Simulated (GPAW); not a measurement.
# Basis-set limit of the G₀W₀ band gap of Ga₂AsP from two screening cutoffs

A G₀W₀ gap depends on how many empty states and plane waves enter the screening, and the cost climbs steeply with both. For Ga₂AsP (space group R3m, four atoms in the cell) two runs on LDA are at hand, with screening cutoffs of 30 and 60 eV. What gap do they imply for an infinite basis, and does it match the program's own extrapolation from three closely spaced cutoffs? Starting structures of one or more of the runs were taken from the Materials Project.

| quantity | symbol | value | unit | origin |
| --- | --- | --- | --- | --- |
| origin of the cell | $\text{cell}$ | relaxed in the database | – | structure |
| k-point mesh of the calculation | $\mathbf{k}$ | 4×4×4 | – | setting of the run |
| band edges on the mesh: valence top, conduction bottom (fractional k); the true edges may lie off the mesh | $\mathbf{k}_v, \mathbf{k}_c$ | (0, 0, 0), (0, 0, 0) | – | computed [1] |
| Kohn-Sham gap on the mesh | $E_g^{KS}$ | 0.8630 | eV | computed [1] |
| bands, run 1 | $N_1$ | 32 | – | setting of the run |
| screening cutoff, run 1 | $E^\chi_1$ | 30.0 | eV | setting of the run |
| quasiparticle gap on the mesh, run 1 | $E_{g,1}$ | 1.748 | eV | computed [1] |
| shift of the valence top, run 1 | $\Delta_{v,1}$ | 0.654 | eV | computed [1] |
| bands, run 2 | $N_2$ | 90 | – | setting of the run |
| screening cutoff, run 2 | $E^\chi_2$ | 60.0 | eV | setting of the run |
| quasiparticle gap on the mesh, run 2 | $E_{g,2}$ | 1.933 | eV | computed [1] |
| shift of the valence top, run 2 | $\Delta_{v,2}$ | 0.094 | eV | computed [1] |
| screening cutoff, run 3 | $E^\chi_3$ | 100 | eV | setting of the run |

[1] Computed: GPAW 26.7.0, G0W0 on LDA, plane waves, PAW.

## A student's solution (contains a mistake)

The gap approaches its limit as

$$E_g(E^\chi)=E_{g,\infty}+b\,(E^\chi)^{-3/2}.$$

The variable changes between the runs by

$$\delta x=30.0^{-3/2}-60.0^{-3/2}=0.003934\ \text{eV}^{-3/2},$$

so the coefficient is

$$b=\frac{1.748-1.933}{0.003934}=-47.0\ \text{eV}^{5/2}.$$

Starting from the first run, I remove the remaining error:

$$E_{g,\infty}=1.748-(-47.0)\times 60.0^{-3/2}=1.849\ \text{eV}.$$

The gap for an infinite basis is 1.849 eV.

## Tutor's comment: a limit that lies between the two runs

The law and the coefficient are right. The last line takes the gap of run 1 and corrects it with the cutoff of run 2, but each gap goes with its own variable.

The result itself gives the mistake away. The gap rises from 1.748 to 1.933 eV as the basis grows, and the law is monotonic, so the limit must lie above 1.933 eV. Putting the answer back into the law is an equally quick test: at 60 eV the student's line returns 1.748 eV, the gap of the other run, and at 30 eV it falls lower still. It passes through neither computed point.

## Why the error falls as the cutoff to the power −3/2

High empty states are nearly free-electron-like. The number of bands below an energy $E$, in a cell of volume $V$, is then

$$N\simeq\frac{V}{6\pi^2}\left(\frac{2mE}{\hbar^2}\right)^{3/2}.$$

The slowly converging part of the self-energy is the Coulomb hole, half the screened part of the interaction, $W-v$, taken at the electron's own position. At large wavenumber $G$ the screening is weak, and $W-v\simeq v^2\chi$. Here $v=e^2/(\varepsilon_0G^2)$, and the static response of electrons of density $n$ tends to $\chi\simeq-4mn/(\hbar^2G^2)$. The product falls as $G^{-6}$, and the part missing beyond a cutoff $G_c$ is

$$\frac12\int_{G_c}^{\infty}\frac{G^2\,dG}{2\pi^2}\,(W-v)=-\frac{m n e^4}{3\pi^2\varepsilon_0^2\hbar^2}\,\frac{1}{G_c^{3}}.$$

The static treatment affects the prefactor but not the power, because the energies it neglects also grow as $G^2$. Only the power is used below. Since $G_c^2\propto E^\chi$, the error goes as $(E^\chi)^{-3/2}$, or as $1/N$ when bands and cutoff rise together. They do so here: $90/32$ and $2^{3/2}$ are both about 2.8.

The missing term is negative, so a finite basis leaves every level too high. Its size grows with the density that the state samples, so it differs between the two band edges and cancels only in part in the gap.

## The limit worked again

With the gap and the cutoff both taken from run 2,

$$E_{g,\infty}=1.933-(-47.0)\times 60.0^{-3/2}=2.034\ \text{eV}.$$

This line returns 1.748 eV at 30 eV, as it must. The predicted change from run 2 is

$$\delta=2.034-1.933=0.10\ \text{eV}.$$

The same steps for the shift of the valence top give

$$b_v=\frac{0.654-0.094}{0.003934}=142\ \text{eV}^{5/2},$$

$$\Delta_{v,\infty}=0.094-142\times 60.0^{-3/2}=-0.212\ \text{eV}.$$

The share of this drift that survives in the gap is

$$\left|\frac{b}{b_v}\right|=\frac{47.0}{142}=0.33.$$

The conduction bottom therefore drifts downward about two thirds as much as the valence top, and the gap opens as the basis grows. The valence shift even changes sign on the way to its limit, so neither run alone gives a usable position of that edge.

For a doubled cutoff, the limit moves by about 1.5 times any change in the second gap and by about −0.5 times any change in the first. Rounding both gaps to the last printed digit can thus shift the limit by about 0.001 eV.

| step | symbol | value | unit |
| --- | --- | --- | --- |
| change of the variable between the runs | $\delta x$ | 0.003934 | eV^(-3/2) |
| coefficient for the gap | $b$ | −47.0 | eV^(5/2) |
| limit of the gap | $E_{g,\infty}$ | 2.034 | eV |
| coefficient for the valence edge | $b_v$ | 142 | eV^(5/2) |
| limit of the valence shift | $\Delta_{v,\infty}$ | −0.212 | eV |
| predicted change from run 2 | $\delta$ | 0.10 | eV |
| share of the valence edge's drift that is left in the gap | $∣b/b_v∣$ | 0.33 | – |

## Two widely spaced runs against three close ones

| quantity | estimate | reference | unit | estimate less reference |
| --- | --- | --- | --- | --- |
| gap, against the program's extrapolated value | 2.034 | 2.033 (a) | eV | +0.0010 |
| change from run 2 | 0.10 | 0.10 (a) | eV | 0 |

(a) Full calculation, as in [1].

The two limits agree within rounding. The second row repeats the test of the first, with the gap of run 2 subtracted.

The reference is itself an extrapolation with the same law, fitted to three cutoffs near its largest one, 100 eV. The agreement therefore does not establish the law independently. It does show that the slope of the gap between 30 and 60 eV also serves near 100 eV; with a clearly different power, the two limits would have drifted apart.

## What the agreement leaves open

The derivation does not guarantee such success at 30 eV. The 32 bands of run 1 include the occupied ones, and its few empty states still feel the crystal potential. The gap behaves as if the asymptotic range had been reached, but the single edges do not. The full calculation puts both edges roughly 0.2 eV lower than the two-run law does, and these nearly equal errors cancel in the gap. The limit found above for the valence shift should therefore not be used as a position of that edge.

The method also fails if only the bands or only the cutoff is raised: the gap then settles on a false plateau.

The limit belongs to these atomic potentials and this 4×4×4 mesh. Both band edges were found at $\Gamma$ among the mesh points. The true edges may lie between mesh points, which would make the true gap smaller.

## The next calculation

The next step would be to update the energies that enter $G$ and $W$, with the same extrapolation. The LDA gap of 0.8630 eV is less than half the G₀W₀ limit, and screening built on so small a gap is too strong. Updating the energies would weaken the screening and should raise the gap. Spin–orbit coupling, which is not used here, would act the other way: it lifts the valence top and lowers the gap, by roughly 0.1 eV or less.

Wall times in the study that this comes from, which may hold more runs than are used here (GPAW, LDA, Ga2AsP, 4 atoms, cutoff 450 eV), all on 4 MPI ranks of Arm Neoverse V2, shared host:

| run | k-mesh | bands | screening cutoff | frequencies | wall time |
| --- | --- | --- | --- | --- | --- |
| SCF | 8×8×8 | – | – | – | 20 s |
| states at fixed density | 4×4×4 | 204 | – | – | 33 s |
| G0W0 | 4×4×4 | 32 | 30 eV | plasmon pole | 25 s |
| G0W0 | 4×4×4 | 90 | 60 eV | plasmon pole | 69 s |
| G0W0 | 4×4×4 | – | 100 eV | plasmon pole | 3.6 min |

Each time is that of one step. Some steps read the files of earlier runs, which need not all be listed here.
